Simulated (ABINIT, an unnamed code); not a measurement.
## Quasiparticle gap of PbI2 (P-3m1) in ABINIT

Wanted: ground state, empty states, screening and self-energy for PbI2 (P-3m1).

Method: PBE and many-body steps on it, plane waves, in ABINIT 10.8.3.

This is a report of a sequence of runs, with most program output left out.

### 1. The structure

Symmetry: P-3m1, No. 164, trigonal system. The conventional cell has a = 4.555 Å, b = 4.555 Å, c = 6.977 Å, α = 90.00°, β = 90.00°, γ = 120.00°. Nearest to Pb lie 6 I at 3.21 Å. Nearest to I lie 3 Pb at 3.21 Å. Farther neighbours and most contacts between anions are not listed.

As a file:

```cif
data_structure
_symmetry_space_group_name_H-M 'P 1'
_symmetry_Int_Tables_number 1
_cell_length_a 4.5550
_cell_length_b 4.5550
_cell_length_c 6.9770
_cell_angle_alpha 90.000
_cell_angle_beta 90.000
_cell_angle_gamma 120.000
_cell_volume 125.36
loop_
_atom_site_label
_atom_site_type_symbol
_atom_site_fract_x
_atom_site_fract_y
_atom_site_fract_z
_atom_site_occupancy
Pb1 Pb 0.00000 0.00000 0.00000 1
I2 I 0.33333 0.66667 0.26500 1
I3 I 0.66667 0.33333 0.73500 1
```

The cell and positions come from the Crystallography Open Database and are kept as given unless a step says otherwise. Spin-orbit coupling is left out unless a step names it.

### 2. Ground state

This step: ABINIT 10.8.3; DFT, PBE, plane waves, norm-conserving pseudopotentials.

The ground-state density comes first.

Contents of run.abi:

```
acell 3*1.0 Angstrom
rprim 
  4.554999999978 0.000000000005 0.000000000000
  -2.277499999993 3.944745714217 0.000000000000
  0.000000000000 0.000000000000 6.977000000000
ntypat 2
znucl 82 53
natom 3
typat 1 2 2
xred 
  0.000000000000 0.000000000000 0.000000000000
  0.333333333333 0.666666666667 0.265000000000
  0.666666666667 0.333333333333 0.735000000000
pp_dirpath "pseudos"
pseudos "Pb.upf, I.upf"
ecut 34
ngkpt 3 3 4
nshiftk 1
shiftk 0 0 0
kptopt 1
chksymbreak 0
nband 41
occopt 1
tolvrs 1e-08
nstep 60
prtwf 0
optforces 0
optstress 0
indata_prefix "in"
outdata_prefix "out"
tmpdata_prefix "tmp"
```

The run is started by

```console
$ OMP_NUM_THREADS=1 mpirun -n 10 abinit run.abi > log
```

Run time: 18 s. Hardware: 10 MPI ranks of Arm Neoverse V2, shared host; peak memory 1.1 GiB.

Numbers from this step:

* total energy: -22718.8735 eV
* gap: 2.234 eV
* k of the valence top: 0, 0, 0.5
* k of the conduction bottom: 0, 0, 0.5
* least direct gap: 2.234 eV

The gap is direct, at (0.000, 0.000, 0.500).

### 3. Bands along the symmetry lines

Levels along a band path, at the cheap level, show where the edges lie and whether the meshes to come will hold them.

Contents of run.abi:

```
acell 3*1.0 Angstrom
rprim 
  4.554999999978 0.000000000005 0.000000000000
  -2.277499999993 3.944745714217 0.000000000000
  0.000000000000 0.000000000000 6.977000000000
ntypat 2
znucl 82 53
natom 3
typat 1 2 2
xred 
  0.000000000000 0.000000000000 0.000000000000
  0.333333333333 0.666666666667 0.265000000000
  0.666666666667 0.333333333333 0.735000000000
pp_dirpath "pseudos"
pseudos "Pb.upf, I.upf"
ecut 34
iscf -2
irdden 1
kptopt 0
nkpt 39
kpt 
  0.00000000 0.00000000 0.00000000
  0.12500000 0.00000000 0.00000000
  0.25000000 0.00000000 0.00000000
  0.37500000 0.00000000 0.00000000
  0.50000000 0.00000000 0.00000000
  0.45833333 0.08333333 0.00000000
  0.41666666 0.16666666 0.00000000
  0.37500000 0.25000000 0.00000000
  0.33333333 0.33333333 0.00000000
  0.25000000 0.25000000 0.00000000
  0.16666666 0.16666666 0.00000000
  0.08333333 0.08333333 0.00000000
  0.00000000 0.00000000 0.00000000
  0.00000000 0.00000000 0.12500000
  0.00000000 0.00000000 0.25000000
  0.00000000 0.00000000 0.37500000
  0.00000000 0.00000000 0.50000000
  0.12500000 0.00000000 0.50000000
  0.25000000 0.00000000 0.50000000
  0.37500000 0.00000000 0.50000000
  0.50000000 0.00000000 0.50000000
  0.45833333 0.08333333 0.50000000
  0.41666666 0.16666666 0.50000000
  0.37500000 0.25000000 0.50000000
  0.33333333 0.33333333 0.50000000
  0.25000000 0.25000000 0.50000000
  0.16666666 0.16666666 0.50000000
  0.08333333 0.08333333 0.50000000
  0.00000000 0.00000000 0.50000000
  0.50000000 0.00000000 0.50000000
  0.50000000 0.00000000 0.37500000
  0.50000000 0.00000000 0.25000000
  0.50000000 0.00000000 0.12500000
  0.50000000 -0.00000000 0.00000000
  0.33333333 0.33333333 0.50000000
  0.33333333 0.33333333 0.37500000
  0.33333333 0.33333333 0.25000000
  0.33333333 0.33333333 0.12500000
  0.33333333 0.33333333 0.00000000
istwfk *1
nband 43
nbdbuf 2
tolwfr 1e-08
nstep 40
prtwf 0
prtvol 0
indata_prefix "in"
outdata_prefix "out"
tmpdata_prefix "tmp"
```

The run is started by

```console
$ OMP_NUM_THREADS=1 mpirun -n 16 abinit run.abi > log
```

Elapsed: 24 s, on 16 MPI ranks; peak memory 1.4 GiB.

Numbers from this step:

```
gap                        : 2.234 eV
k of the valence top       : 0, 0, 0.5
k of the conduction bottom : 0, 0, 0.5
least direct gap           : 2.234 eV
```

The gap is 2.234 eV, as in the run before at this level.

Electronic bands along the path, in eV, zero at the top of the highest filled band:

```csv
point,band 33,band 34,band 35,band 36,band 37,band 38,band 39,band 40
Γ,-1.02,-0.93,-0.93,-0.71,2.48,3.38,3.38,6.42
halfway,-1.71,-0.76,-0.72,-0.23,2.85,3.65,3.76,5.90
M,-2.08,-1.56,-0.77,-0.38,2.89,3.72,4.76,5.13
halfway,-2.29,-1.50,-1.29,-0.50,3.61,3.98,4.70,5.60
K,-2.31,-1.61,-1.61,-0.69,4.32,4.32,4.60,6.47
halfway,-1.37,-1.30,-0.73,-0.27,3.35,3.54,3.87,6.19
Γ,-1.02,-0.93,-0.93,-0.71,2.48,3.38,3.38,6.42
halfway,-1.11,-0.82,-0.82,-0.27,2.36,3.29,3.29,6.56
A,-1.15,-0.75,-0.75,0.00,2.23,3.20,3.20,6.47
halfway,-1.54,-1.34,-0.97,-0.44,3.17,3.79,4.03,6.12
L,-1.73,-1.34,-1.14,-0.66,3.25,3.77,4.17,5.86
halfway,-2.19,-0.92,-0.84,-0.38,3.39,3.71,3.99,6.40
H,-2.66,-0.77,-0.77,-0.08,3.39,3.39,4.19,7.10
halfway,-1.76,-1.18,-1.07,-0.21,3.20,3.90,4.07,6.21
A,-1.15,-0.75,-0.75,0.00,2.23,3.20,3.20,6.47
jump to L,-1.73,-1.34,-1.14,-0.66,3.25,3.77,4.17,5.86
halfway,-1.99,-1.12,-0.94,-0.73,3.12,3.94,4.19,5.47
M,-2.08,-1.56,-0.77,-0.38,2.89,3.72,4.76,5.13
jump to H,-2.66,-0.77,-0.77,-0.08,3.39,3.39,4.19,7.10
halfway,-2.50,-1.15,-1.15,-0.37,3.84,3.84,4.40,6.70
K,-2.31,-1.61,-1.61,-0.69,4.32,4.32,4.60,6.47
```

### 4. Empty states on the mesh, 3×3×2 mesh, 728 bands

The sums over transitions need many empty states on a uniform mesh; this step solves for them.

Contents of run.abi:

```
acell 3*1.0 Angstrom
rprim 
  4.554999999978 0.000000000005 0.000000000000
  -2.277499999993 3.944745714217 0.000000000000
  0.000000000000 0.000000000000 6.977000000000
ntypat 2
znucl 82 53
natom 3
typat 1 2 2
xred 
  0.000000000000 0.000000000000 0.000000000000
  0.333333333333 0.666666666667 0.265000000000
  0.666666666667 0.333333333333 0.735000000000
pp_dirpath "pseudos"
pseudos "Pb.upf, I.upf"
ecut 34
ngkpt 3 3 2
nshiftk 1
shiftk 0 0 0
kptopt 1
chksymbreak 0
iscf -2
irdden 1
istwfk *1
nband 728
nbdbuf 66
tolwfr 1e-09
nstep 60
prtvol 0
indata_prefix "in"
outdata_prefix "out"
tmpdata_prefix "tmp"
```

The run is started by

```console
$ OMP_NUM_THREADS=2 mpirun -n 6 abinit run.abi > log
```

The job ended after 6.5 min (6 MPI ranks; peak memory 1.1 GiB).

This step gave:

```
gap                                                           : 2.234 eV
k of the valence top                                          : 0, 0, 0.5
k of the conduction bottom                                    : 0, 0, 0.5
least direct gap                                              : 2.234 eV
k points computed                                             : 6
lowest point of the top converged band, above the valence top : 159.3616 eV
```

On this mesh the gap is 2.234 eV.

### 5. Screening, 3×3×2 mesh, 662 bands, screening to 272.1 eV

The RPA dielectric matrix is built and inverted for each q.

This step: RPA screening on PBE, plane waves, norm-conserving pseudopotentials.

run.abi, as its differences from that of step 4:

```diff
@@ -21,10 +21,11 @@
 chksymbreak 0
-iscf -2
-irdden 1
 istwfk *1
-nband 728
-nbdbuf 66
-tolwfr 1e-09
-nstep 60
-prtvol 0
+occopt 1
+irdwfk 1
+optdriver 3
+nband 662
+ecuteps 10
+inclvkb 2
+awtr 1
+symchi 1
 indata_prefix "in"
```

The run is started by

```console
$ OMP_NUM_THREADS=1 mpirun -n 16 abinit run.abi > log
```

Run time: 8.3 min. Hardware: 16 MPI ranks; peak memory 9.9 GiB; 2.2 h of CPU time.

Numbers from this step:

```
ε∞ with local fields, on this mesh, along the program's q direction : 6.089
the same without local fields                                       : 7.561
plasma frequency                                                    : 28.14 eV
plane waves in the screening matrix                                 : 1267
```

Local fields lower ε∞ by 19 %. On a Γ-centred mesh this coarse the value itself is usually too large, while a short band sum pulls it down.

### 6. Self-energy, 3×3×2 mesh, 662 bands, screening to 272.1 eV

The self-energy is evaluated for the states that the input lists, and the levels follow from it, in one-shot runs by the linearised quasiparticle equation.

This step: G0W0 on PBE, plane waves, norm-conserving pseudopotentials.

run.abi, as its differences from that of step 5:

```diff
@@ -24,8 +24,17 @@
 irdwfk 1
-optdriver 3
+optdriver 4
 nband 662
+gwcalctyp 0
+ecutsigx 34
+symsigma 1
+nkptgw 2
+kptgw 
+  0.0000000000 0.0000000000 0.5000000000
+  0.0000000000 0.0000000000 0.0000000000
+bdgw 
+  34 39
+  34 39
 ecuteps 10
-inclvkb 2
-awtr 1
-symchi 1
+irdscr 1
+ppmodel 1
 indata_prefix "in"
```

The job ended after 3.1 min (16 MPI ranks; peak memory 16 GiB; 50 min of CPU time).

This step gave:

| Item | Value |
| --- | --- |
| G0W0 gap on the points computed | 3.176 eV |
| starting gap on the mesh | 2.234 eV |
| k of the valence top | 0, 0, 0.5 |
| k of the conduction bottom | 0, 0, 0.5 |
| Z at the valence top | 0.802 |
| Z at the conduction bottom | 0.823 |
| least direct G0W0 gap on the computed points | 3.176 eV |

The gap on the mesh goes from 2.23 eV to 3.18 eV, a correction of +0.94 eV.

Limits: finite bands, cutoff and mesh; no spin-orbit coupling; coarse k mesh. v1 is the top filled band, c1 the lowest empty one. Levels before and after the correction, in eV, zero at the valence-band top of each column:

```csv
,conduction bottom,valence top
Kohn-Sham,2.23,0.00
G0W0,3.18,0.00
```

```csv
,level,energy (eV)
Kohn-Sham,(0 0 0.5) v3-v2,-0.752
Kohn-Sham,(0 0 0.5) v1,0.000
Kohn-Sham,(0 0 0.5) c1,2.234
Kohn-Sham,(0 0 0.5) c2-c3,3.197
G0W0,(0 0 0.5) v3-v2,-0.911
G0W0,(0 0 0.5) v1,0.000
G0W0,(0 0 0.5) c1,3.176
G0W0,(0 0 0.5) c2-c3,4.238
```

### 7. Where the time went

Times are wall times on the hardware named with each run, good to a factor of about two.

```csv
step,time,share,memory (GiB)
ground state,18 s,2 %,1.1
bands along the symmetry lines,24 s,2 %,1.4
empty states on the mesh,6.5 min,35 %,1.1
screening,8.3 min,45 %,9.9
self-energy,3.1 min,17 %,16
```

### 8. Outcome

```yaml
pbe_gap: 2.23 eV, direct
g0w0_gap_on_the_mesh: 3.18 eV
gw_settings: 3×3×2 mesh, 662 bands, screening to 272.1 eV, Godby-Needs plasmon pole
known_limits: not at the basis limit; no spin-orbit coupling; coarse k mesh
```

**Reading.** G0W0 moves the gap on the mesh from 2.23 eV to 3.18 eV (+0.94 eV), with Z of 0.80 and 0.82 at the edges. Local fields lower the RPA ε∞ on this mesh from 7.56 to 6.09; a Γ-centred mesh this coarse tends to raise both, most where the direct gap is narrow, while a short band sum lowers them. Only 2 of the mesh's irreducible points were corrected, so a valley elsewhere could overtake. Bands and cutoff are finite, so the gap is not at the basis limit. The miss can reach some tenths of an eV and take either sign; the mesh is an error of its own. In the G0W0 run levels were corrected at 2 k points alone, so a gap called «on the mesh» is the least over those, and an edge elsewhere would be missed. The 3×3×2 mesh is coarse for this cell, which bears on the long-range parts of exchange and screening. Where an edge is built on 6p states of lead, bismuth or thallium, scalar-relativistic gaps usually stand too wide, by a few tenths to over one eV. The many-body steps are scalar-relativistic: spin-orbit coupling is not in them.

[Paths, hosts, dates, memory and timing lines, banners, echoed tables and standing remarks are left out of the program output.]

[Logs are printed without paths, hosts, clocks, repeated set-up lines and the standing remarks that a program may print on its own settings, such as how far it seeks lower states.]

[Runs of the session that timed out or met a known fault of the program may be left out.]

[Hosts, paths, dates, database ids (printed as entryN), source tags and the programs' standing remarks are cut or masked in the printed files.]

[G0W0 gaps are taken among the corrected bands and points alone; a level outside them can change the order at an edge.]

[Where the unnamed code stands beside ABINIT at settings called matched, ABINIT's density can come from a denser mesh and the files from another edition; pairs whose starting gaps differed by over 0.03 eV were left out, so agreement reads better than it is.]
